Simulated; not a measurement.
# SiC (F-43m): Bi_Si, q = +1

One charge state (+1) of a substitutional impurity in SiC (F-43m), run in a cell of 54 host atoms with 1 Si taken out and 1 Bi put in.

Calculated with an electronic-structure code; plane-wave PAW DFT, r2SCAN; relaxation and single points of a defect supercell at fixed charge in a uniform background.

## (1) Set-up

The cell holds 54 atoms: 26 Si, 27 C and 1 Bi. Cell: a = 9.242 Å, b = 9.242 Å, c = 9.242 Å, α = 60.0°, β = 60.0°, γ = 60.0°. It derives from SiC (space group F-43m). Nearest the centre at fractional (0.333, 0.667, 0.667): Bi35 at 0.00 Å, C30 at 1.89 Å, C34 at 1.89 Å, C36 at 1.89 Å, C18 at 1.89 Å, Si25 at 3.08 Å, Si23 at 3.08 Å, Si13 at 3.08 Å. The cell carries charge +1.

Screening for the image-charge correction: ε∞ = 7.06, ε0 = 10.43, computed on the host (DFPT, PBEsol, on the r2SCAN cell), and a cell off the functional's own equilibrium shifts the ionic part.

The cell's shortest repeat is 9.2 Å.

## (2) Relaxing the atoms, r2SCAN

Each atom starts 0.05 Å or so off its site in a random direction: a symmetric start keeps its symmetry, and would miss off-centre moves and Jahn–Teller distortions. Forces are taken on a 2×2×2 shifted mesh. The cell holds 1 electron fewer than the neutral one, with a uniform background that keeps it neutral on the whole.

qp1.relax/input.yaml reads:

```yaml
crystal:
  lattice:
    - [0.0, 6.53488873, 6.53488873]
    - [6.53488873, 0.0, 6.53488873]
    - [6.53488873, 6.53488873, 0.0]
  atoms:
    - { symbol: Si, position: [0.0, 0.0, 0.0] }
    - { symbol: C, position: [0.08333333, 0.08333333, 0.08333333] }
    - { symbol: Si, position: [0.0, 0.0, 0.33333333] }
    - { symbol: C, position: [0.08333333, 0.08333333, 0.41666667] }
    - { symbol: Si, position: [0.0, 0.0, 0.66666667] }
    - { symbol: C, position: [0.08333333, 0.08333333, 0.75] }
    - { symbol: Si, position: [0.0, 0.33333333, 0.0] }
    - { symbol: C, position: [0.08333333, 0.41666667, 0.08333333] }
    - { symbol: Si, position: [0.0, 0.33333333, 0.33333333] }
    - { symbol: C, position: [0.08333333, 0.41666667, 0.41666667] }
    - { symbol: Si, position: [0.0, 0.33333333, 0.66666667] }
    - { symbol: C, position: [0.08333333, 0.41666667, 0.75] }
    - { symbol: Si, position: [0.0, 0.66666667, 0.0] }
    - { symbol: C, position: [0.08333333, 0.75, 0.08333333] }
    - { symbol: Si, position: [0.0, 0.66666667, 0.33333333] }
    - { symbol: C, position: [0.08333333, 0.75, 0.41666667] }
    - { symbol: Si, position: [0.0, 0.66666667, 0.66666667] }
    - { symbol: C, position: [0.08333333, 0.75, 0.75] }
    - { symbol: Si, position: [0.33333333, 0.0, 0.0] }
    - { symbol: C, position: [0.41666667, 0.08333333, 0.08333333] }
    - { symbol: Si, position: [0.33333333, 0.0, 0.33333333] }
    - { symbol: C, position: [0.41666667, 0.08333333, 0.41666667] }
    - { symbol: Si, position: [0.33333333, 0.0, 0.66666667] }
    - { symbol: C, position: [0.41666667, 0.08333333, 0.75] }
    - { symbol: Si, position: [0.33333333, 0.33333333, 0.0] }
    - { symbol: C, position: [0.41666667, 0.41666667, 0.08333333] }
    - { symbol: Si, position: [0.33333333, 0.33333333, 0.33333333] }
    - { symbol: C, position: [0.41666667, 0.41666667, 0.41666667] }
    - { symbol: Si, position: [0.33333333, 0.33333333, 0.66666667] }
    - { symbol: C, position: [0.41666667, 0.41666667, 0.75] }
    - { symbol: Si, position: [0.33333333, 0.66666667, 0.0] }
    - { symbol: C, position: [0.41666667, 0.75, 0.08333333] }
    - { symbol: Si, position: [0.33333333, 0.66666667, 0.33333333] }
    - { symbol: C, position: [0.41666667, 0.75, 0.41666667] }
    - { symbol: Bi, position: [0.33333333, 0.66666667, 0.66666667] }
    - { symbol: C, position: [0.41666667, 0.75, 0.75] }
    - { symbol: Si, position: [0.66666667, 0.0, 0.0] }
    - { symbol: C, position: [0.75, 0.08333333, 0.08333333] }
    - { symbol: Si, position: [0.66666667, 0.0, 0.33333333] }
    - { symbol: C, position: [0.75, 0.08333333, 0.41666667] }
    - { symbol: Si, position: [0.66666667, 0.0, 0.66666667] }
    - { symbol: C, position: [0.75, 0.08333333, 0.75] }
    - { symbol: Si, position: [0.66666667, 0.33333333, 0.0] }
    - { symbol: C, position: [0.75, 0.41666667, 0.08333333] }
    - { symbol: Si, position: [0.66666667, 0.33333333, 0.33333333] }
    - { symbol: C, position: [0.75, 0.41666667, 0.41666667] }
    - { symbol: Si, position: [0.66666667, 0.33333333, 0.66666667] }
    - { symbol: C, position: [0.75, 0.41666667, 0.75] }
    - { symbol: Si, position: [0.66666667, 0.66666667, 0.0] }
    - { symbol: C, position: [0.75, 0.75, 0.08333333] }
    - { symbol: Si, position: [0.66666667, 0.66666667, 0.33333333] }
    - { symbol: C, position: [0.75, 0.75, 0.41666667] }
    - { symbol: Si, position: [0.66666667, 0.66666667, 0.66666667] }
    - { symbol: C, position: [0.75, 0.75, 0.75] }
  host:
    repeats: [3, 3, 3]
    atoms:
      - { symbol: Si, position: [0.0, 0.0, 0.0] }
      - { symbol: C, position: [0.25, 0.25, 0.25] }
total_charge: 1
basis:
  ecutwfc: 500
  xc_grid: 2
hamiltonian:
  xc: r2scan
  pseudopotentials: { kind: paw, paw: { folder: soft_1 } }
kpoints:
  mp_grid: { grid: [2, 2, 2], shift: [0.5, 0.5, 0.5] }
scf:
  occupations: { method: fixed }
  max_iter: 100
output:
  forces: true
  charged_corrections:
    epsilon: 7.06
    static_epsilon: 10.43
    defect_position: [0.333333, 0.666667, 0.666667]
relax:
  f_tol: 0.02
  max_steps: 80
  random_displacement: { amplitude: 0.05, seed: 7299 }
checkpoint:
  write: "../qp1.relax.run"
  compress: false
  write_wavefunctions: true
  write_every: 100000
```

Launch:

```
$ dft run input.yaml --threads 4 --pin off --max-ram 7536MiB --backend cpu --events-out ev --progress --plain --runs-dir out
```

Numbers of over 12 decimals in the logs are rounded to 6 here.

Output:

```text
[... repeated set-up lines and file paths are left out, and long positions are rounded to six places ...]
Engine: dft, aarch64-unknown-linux-gnu
Pseudopotentials: kind: paw
Pseudopotential: Si, paw, valence charge 4, recommended cutoff 500 eV (meta_gga), soft_1/Si.paw
Pseudopotential: C, paw, valence charge 4, recommended cutoff 500 eV (meta_gga), soft_1/C.paw
Pseudopotential: Bi, paw, valence charge 15, recommended cutoff 500 eV (meta_gga), soft_1/Bi.paw
Functional definition: r2SCAN
  parameter k0 = 0.174
  parameter k1 = 0.065
  parameter a1 = 4.9479
  exchange = r2scan_x(k0 = k0, k1 = k1, a1 = a1)
  correlation = r2scan_c
Crystal: 54 atoms, lattice volume = 558.142 Å³
Basis set: ecut = 500 eV, 14163 PW (Γ), exchange–correlation on 144×144×144 points (8 copies of the dense FFT grid, shifted against one another)
Bands: 167, of which v1, the nominal top of the filled ones, is band 113 counted from 1 (112 counted from 0)
Symmetry: 1 space group operations
k-points: 4 of 8 (time reversal used)
Non-local potential: Si, projectors of the file, l = 0: 2, l = 1: 2, l = 2: 1
Non-local potential: C, projectors of the file, l = 0: 2, l = 1: 2, l = 2: 1
Non-local potential: Bi, projectors of the file, l = 0: 2, l = 1: 2, l = 2: 2, l = 3: 1
PAW form: soft (Blöchl's): semilocal exchange-correlation on the pseudo side does not see the compensation charge
PAW frozen core: Si, regenerated for the run's functional (the file was generated under x = pbe(κ = 0.804, μ = 0.219515), c = pbe(β = 0.066725))
PAW frozen core: C, regenerated for the run's functional (the file was generated under x = pbe(κ = 0.804, μ = 0.219515), c = pbe(β = 0.066725))
PAW frozen core: Bi, regenerated for the run's functional (the file was generated under x = pbe(κ = 0.804, μ = 0.219515), c = pbe(β = 0.066725))
PAW one-centre angular grid: Si, 302 points (default); XC on 160 Gauss nodes
PAW one-centre angular grid: C, 302 points (default); XC on 219 of its mesh's 2255 points in the sphere
PAW one-centre angular grid: Bi, 590 points (default); XC on 160 Gauss nodes
Initial density: superposition of atomic densities (chi_scale 0.1, normalization cell, long waves kept (reshape's long-wave potential 0.03 eV rms))
Initial wavefunctions: pseudopotential atomic-orbital guess
Functional: x = r2scan, c = r2scan; τ floored in thin density (d = 2e-4 eV/Å³)
SCF iter   1: F=—  HF=-35871.669949 eV  |F-HF|=—  |Δ(HF+E_count)|=         —  Δρ=1.37e-1  dr2=1.29e2  dr2_τ=1.46e1  ethr=3.10e-3  ⟨swp⟩=5.0  Hψ=2317  notcnv=0  defer=203
preconditioner: auto → Resta (q_TF=auto, 2.347 Å⁻¹)  ε∞=3.7  [insulator: Δε(μ)=3.618 eV  Ē_g=14.369 eV  n_scr=112 (ndim 8)  ℏωp=23.6 eV  f_vac=0.000  ε∞_Penn≈3.7]
SCF iter   2: F=—  HF=-35838.611170 eV  |F-HF|=—  |Δ(HF+E_count)|=    3.31e1  Δρ=5.00e-2  dr2=1.32e1  dr2_τ=1.50e0  ethr=3.10e-3  ⟨swp⟩=4.0  Hψ=1673  notcnv=0  defer=196
SCF iter   3: F=—  HF=-35839.392471 eV  |F-HF|=—  |Δ(HF+E_count)|=   7.81e-1  Δρ=1.88e-2  dr2=1.33e0  dr2_τ=4.62e-2  ethr=3.10e-3  ⟨swp⟩=2.0  Hψ=901  notcnv=0  defer=204
SCF iter   4: F=—  HF=-35839.655561 eV  |F-HF|=—  |Δ(HF+E_count)|=   2.63e-1  Δρ=2.02e-3  dr2=1.74e-2  dr2_τ=1.90e-3  ethr=5.87e-4  ⟨swp⟩=3.0  Hψ=943  notcnv=0  defer=204
SCF iter   5: F=—  HF=-35839.655043 eV  |F-HF|=—  |Δ(HF+E_count)|=   5.18e-4  Δρ=4.66e-4  dr2=1.51e-3  dr2_τ=1.74e-4  ethr=7.68e-6  ⟨swp⟩=3.8  Hψ=1281  notcnv=0  defer=208
SCF iter   6: F=—  HF=-35839.654675 eV  |F-HF|=—  |Δ(HF+E_count)|=   3.69e-4  Δρ=1.52e-4  dr2=1.30e-4  dr2_τ=1.30e-5  ethr=6.67e-7  ⟨swp⟩=2.0  Hψ=976  notcnv=0  defer=208
SCF iter   7: F=-35839.654664 eV  HF=-35839.654663 eV  |F-HF|=6.53e-7  |Δ(HF+E_count)|=   1.11e-5  Δρ=2.95e-5  dr2=3.44e-6  dr2_τ=2.66e-7  ethr=4.42e-9  ⟨swp⟩=4.0  Hψ=2773  notcnv=0
SCF 1 converged in 7 iterations: F = -35839.654664 eV  dr2 = 3.44e-6
  greatest PAW one-centre occupation: 0.988 electrons in one spin orbital (limit 2), on the Bi atom at site 34 (counted from 0), in its partial waves of l = 2
relax step   1: F+E_penalty+E_count = -35839.65466412 eV  Δ(F+E_penalty+E_count) = +0.000e0 eV  max|allowed force component| = 7.126e0 eV/Å  Δτ_max = 0.0000 Å  (7 SCF iters, dr2 threshold 1.00e-5 eV, accepted)
[... the SCF cycles and remarks between the steps are left out from here to the last step ...]
relax step   2: F+E_penalty+E_count = -35844.88751184 eV  Δ(F+E_penalty+E_count) = -5.233e0 eV  max|allowed force component| = 1.541e0 eV/Å  Δτ_max = 0.1958 Å  (6 SCF iters, dr2 threshold 1.00e-4 eV, accepted)
relax step   3: F+E_penalty+E_count = -35845.56961654 eV  Δ(F+E_penalty+E_count) = -6.821e-1 eV  max|allowed force component| = 1.767e-1 eV/Å  Δτ_max = 0.0726 Å  (5 SCF iters, dr2 threshold 1.00e-4 eV, accepted)
relax step   4: F+E_penalty+E_count = -35845.57613204 eV  Δ(F+E_penalty+E_count) = -6.516e-3 eV  max|allowed force component| = 2.133e-2 eV/Å  Δτ_max = 0.0080 Å  (5 SCF iters, dr2 threshold 1.95e-6 eV, accepted)
relax step   5: F+E_penalty+E_count = -35845.57581039 eV  Δ(F+E_penalty+E_count) = +3.217e-4 eV  max|allowed force component| = 5.463e-2 eV/Å  Δτ_max = 0.0072 Å  (5 SCF iters, rejected (line search))
SCF iter   1: F=—  HF=-35845.576249 eV  |F-HF|=—  |Δ(HF+E_count)|=         —  Δρ=3.07e-4  dr2=4.88e-4  dr2_τ=8.33e-4  ethr=2.28e-6  ⟨swp⟩=5.0  Hψ=1342  notcnv=0  defer=207
SCF iter   2: F=—  HF=-35845.576462 eV  |F-HF|=—  |Δ(HF+E_count)|=   2.13e-4  Δρ=1.49e-4  dr2=1.10e-4  dr2_τ=3.15e-6  ethr=2.16e-7  ⟨swp⟩=2.0  Hψ=1146  notcnv=0  defer=207
SCF iter   3: F=—  HF=-35845.576434 eV  |F-HF|=—  |Δ(HF+E_count)|=   2.75e-5  Δρ=3.48e-5  dr2=5.64e-6  dr2_τ=1.22e-6  ethr=4.86e-8  ⟨swp⟩=2.0  Hψ=908  notcnv=0  defer=200
SCF iter   4: F=—  HF=-35845.576214 eV  |F-HF|=—  |Δ(HF+E_count)|=   2.20e-4  Δρ=1.16e-5  dr2=4.59e-7  dr2_τ=1.49e-8  ethr=2.50e-9  ⟨swp⟩=2.0  Hψ=929  notcnv=0  defer=192
SCF iter   5: F=-35845.576215 eV  HF=-35845.576215 eV  |F-HF|=1.82e-8  |Δ(HF+E_count)|=   2.28e-7  Δρ=2.58e-6  dr2=4.07e-8  dr2_τ=4.50e-9  ethr=4.42e-11  ⟨swp⟩=5.0  Hψ=2342  notcnv=0
SCF 6 converged in 5 iterations: F = -35845.576215 eV  dr2 = 4.07e-8
relax step   6: F+E_penalty+E_count = -35845.57621451 eV  Δ(F+E_penalty+E_count) = -8.247e-5 eV  max|allowed force component| = 5.718e-3 eV/Å  Δτ_max = 0.0017 Å  (5 SCF iters, accepted)
NSCF: frozen V_eff on 4 k-points
the band table was solved once a step of the walk had ended and its energy, with any forces and stress, was formed, with the checks that follow a solve (3871 applications of the Hamiltonian). They found nothing against the state; [...]
iter 1 solved again at ethr=1.80e-11 eV; its pass at ethr=3.10e-3 eV (dr2=4.08e-8 eV) is discarded
SCF iter   1: F=—  HF=-35845.576215 eV  |F-HF|=—  |Δ(HF+E_count)|=         —  Δρ=2.58e-6  dr2=4.07e-8  dr2_τ=4.50e-9  ethr=1.80e-11  ⟨swp⟩=1.0  Hψ=1868  notcnv=0
SCF iter   2: F=-35845.576215 eV  HF=-35845.576215 eV  |F-HF|=7.13e-10  |Δ(HF+E_count)|=   4.59e-9  Δρ=1.26e-6  dr2=7.43e-9  dr2_τ=2.41e-10  ethr=1.80e-11  ⟨swp⟩=4.0  Hψ=1710  notcnv=0
SCF 7 converged in 2 iterations: F = -35845.576215 eV  dr2 = 7.43e-9
NSCF: frozen V_eff on 4 k-points
the band table was solved once a step of the walk had ended and its energy, with any forces and stress, was formed, with the checks that follow a solve (2513 applications of the Hamiltonian). They found nothing against the state; [...]
SCF converged after 2 iterations
Free energy (F): -35845.576215 eV
Harris-Foulkes:  -35845.576215 eV  (|F-HF|=7.13e-10)
Internal energy: -35845.576215 eV  (E = F + TS)
E sigma→0 (E₀):  -35845.576215 eV
Fermi energy:    9.760309 eV
--- Per-component energies (eV) ---
  E_band       = 643.416625
  E_kinetic    = 3829.289663
  E_local      = -4076.312904  (includes V_loc(G=0)·N_el)
  E_nonlocal   = 1578.913841
  E_hartree    = 1491.226473
  E_xc         = -2820.367027
  E_vxc        = -3261.478107  (∫ρ·V_xc dr)
  E_paw        = -26913.915104  (= ΣΔE_a)
  E_vpaw       = -563.458217  (= ΣTr[D̂ρ^β])
  E_aug_tail   = 0.000509  (compensation charges beyond the density's cutoff)
  E_vtau       = 154.008882  (kinetic-family band-sum trace: ∫τ·v_τ [+ j·A + Jᵃ·Aᵃ] dr)
  E_ewald      = -8932.630872
  E_core_change = -1.780794  (= ΣΔE_core)
  E_smearing   = -0.000000  (= −TS)
  E_closure    = 0.000000  (closes the sum)
  E_deformation_potential = 18.549750  (in the stress; not in F)
  Σ components = -35845.576215   (vs F -35845.576215, Δ=0.00e0)
--- Forces (eV/Å), atoms counted from 1 ---
  atom   1  Si    -0.00059890    -0.00010045    -0.00026268
  atom   2  C      0.00003661     0.00041022    -0.00020601
  [... 2 atoms left out ...]
  atom   5  Si     0.00061455    -0.00064239     0.00037254
  [... 7 atoms left out ...]
  atom  13  Si     0.00140197     0.00043849    -0.00037600
  [... 4 atoms left out ...]
  atom  18  C     -0.00083373     0.00141130     0.00071684
  [... 4 atoms left out ...]
  atom  23  Si    -0.00143584     0.00117026    -0.00022802
  [... 6 atoms left out ...]
  atom  30  C      0.00080847    -0.00042802    -0.00100023
  atom  31  Si    -0.00147044    -0.00071422     0.00119961
  [... 2 atoms left out ...]
  atom  34  C      0.00093500    -0.00058999    -0.00074514
  atom  35  Bi     0.00227887     0.00458798     0.00571271
  atom  36  C      0.00032070    -0.00101667    -0.00118134
  [... 16 atoms left out ...]
  atom  53  Si     0.00062947    -0.00138864    -0.00078022
  [... 1 atom left out ...]
  max |Σ_I F_I| component: 1.78e-3 eV/Å
--- Charged-cell corrections in eV (Makov–Payne, q = +1.000 e, ε = 10.430) ---
  F (periodic)     = -35845.576215  (uncorrected; the corrections below are reported, never added to it)
  E_corr1          = +0.242156  (monopole, q²α_M/2εL)
  F Makov-Payne    = -35845.334058  (F + E_corr1; no measured alignment; for a localised charge, not one spread in a band: unchecked)
  no potential alignment in this run, which stands beside a crystal: run the host's input off dft write-host-input, and read the two finished runs by dft place-levels (neither reads a slab, a wire or a sheet, whose cell leaves a vacuum)
--- Band table (eV) ---
  k-point 0: bands = ["-13.7415", "-13.7415", "-13.7412", "-13.5337", [... 159 left out ...] "18.4203", "18.4204", "18.7765", "18.8818"]
  k-point 1: bands = ["-13.7415", "-13.7415", "-13.7412", "-13.5337", [... 159 left out ...] "18.4165", "18.4935", "18.5131", "18.7233"]
  [... further k-points left out ...]
--- Relaxed structure (6 steps of the walk, 5 accepted, 0 SCFs on fresh bases) ---
  F+E_penalty+E_count = -35845.57621451 eV   max|allowed force component| = 5.718e-3 eV/Å
  atoms:
    - { symbol: Si, position: [-0.000407, 0.000556, 6.939617770356993e-5] }
    - { symbol: C, position: [0.083312, 0.083573, 0.083083] }
    [... 2 atoms left out ...]
    - { symbol: Si, position: [-0.005691, 0.006202, 0.666217] }
    [... 7 atoms left out ...]
    - { symbol: Si, position: [-0.005688, 0.666701, 0.005713] }
    [... 4 atoms left out ...]
    - { symbol: C, position: [0.052696, 0.760359, 0.759869] }
    [... 4 atoms left out ...]
    - { symbol: Si, position: [0.333008, 0.006378, 0.666212] }
    [... 6 atoms left out ...]
    - { symbol: C, position: [0.426666, 0.386414, 0.759858] }
    - { symbol: Si, position: [0.333010, 0.666698, 0.005893] }
    [... 2 atoms left out ...]
    - { symbol: C, position: [0.426664, 0.760345, 0.385926] }
    - { symbol: Bi, position: [0.333326, 0.667046, 0.666564] }
    - { symbol: C, position: [0.426972, 0.760652, 0.760166] }
    [... 16 atoms left out ...]
    - { symbol: Si, position: [0.672693, 0.666696, 0.666211] }
    [... 1 atom left out ...]
```

Run time: 4.2 min. Hardware: 4 threads of Arm Neoverse N1, shared host; peak memory 2.8 GiB; 16 min of CPU time.

Step by step:

```
step  energy less that of the first step (eV)  largest force component (eV/Å)
   1                                   0.0000                          7.1262
   2                                  -5.2328                          1.5407
   3                                  -5.9150                          0.1767
   4                                  -5.9215                          0.0213
   5                                  -5.9211                          0.0546
   6                                  -5.9216                          0.0057
```

Relaxation step 5 was tried and not accepted.

The atoms that moved most (Å, from the sites as typed, ahead of the random displacement, the mean shift of all atoms taken out):

```
atom      dx      dy      dz  length
 C36   0.136   0.136   0.136   0.235
 C18   0.132  -0.134  -0.134   0.230
 C34  -0.133  -0.133   0.132   0.230
 C30  -0.133   0.132  -0.133   0.230
Si31   0.039   0.039  -0.003   0.055
Si53  -0.003   0.039   0.039   0.055
Si23   0.039  -0.003   0.038   0.055
 Si5   0.037  -0.038   0.002   0.053
```

The largest force component ends at 0.0057 eV/Å, within the tolerance of 0.02 eV/Å. The energy fell by 5.92 eV, counted from the randomly displaced start.

Neighbours of Bi35 at the end:

```
atom  distance (Å)
 C18         2.118
 C30         2.118
 C34         2.118
 C36         2.119
Si23         3.133
Si31         3.133
Si53         3.133
Si13         3.134
 Si5         3.134
Si25         3.134
Si21         3.134
Si47         3.134
Si51         3.134
Si17         3.136
Si29         3.136
Si33         3.136
```

(Part 1 of 2 ends here.)

[Logs are printed without paths, hosts, clocks, repeated set-up lines and the standing remarks that a program may print on its own settings, such as how far it seeks lower states.]

[Hosts, paths, dates, database ids (printed as entryN), source tags and the programs' standing remarks are cut or masked in the printed files.]

[A defect's name tells the site on which it was built; relaxed atoms can leave that site.]

[For some hosts the program warned that the k-mesh of the response run may be too coarse for force constants and the static dielectric constant; such warnings are not shown here.]
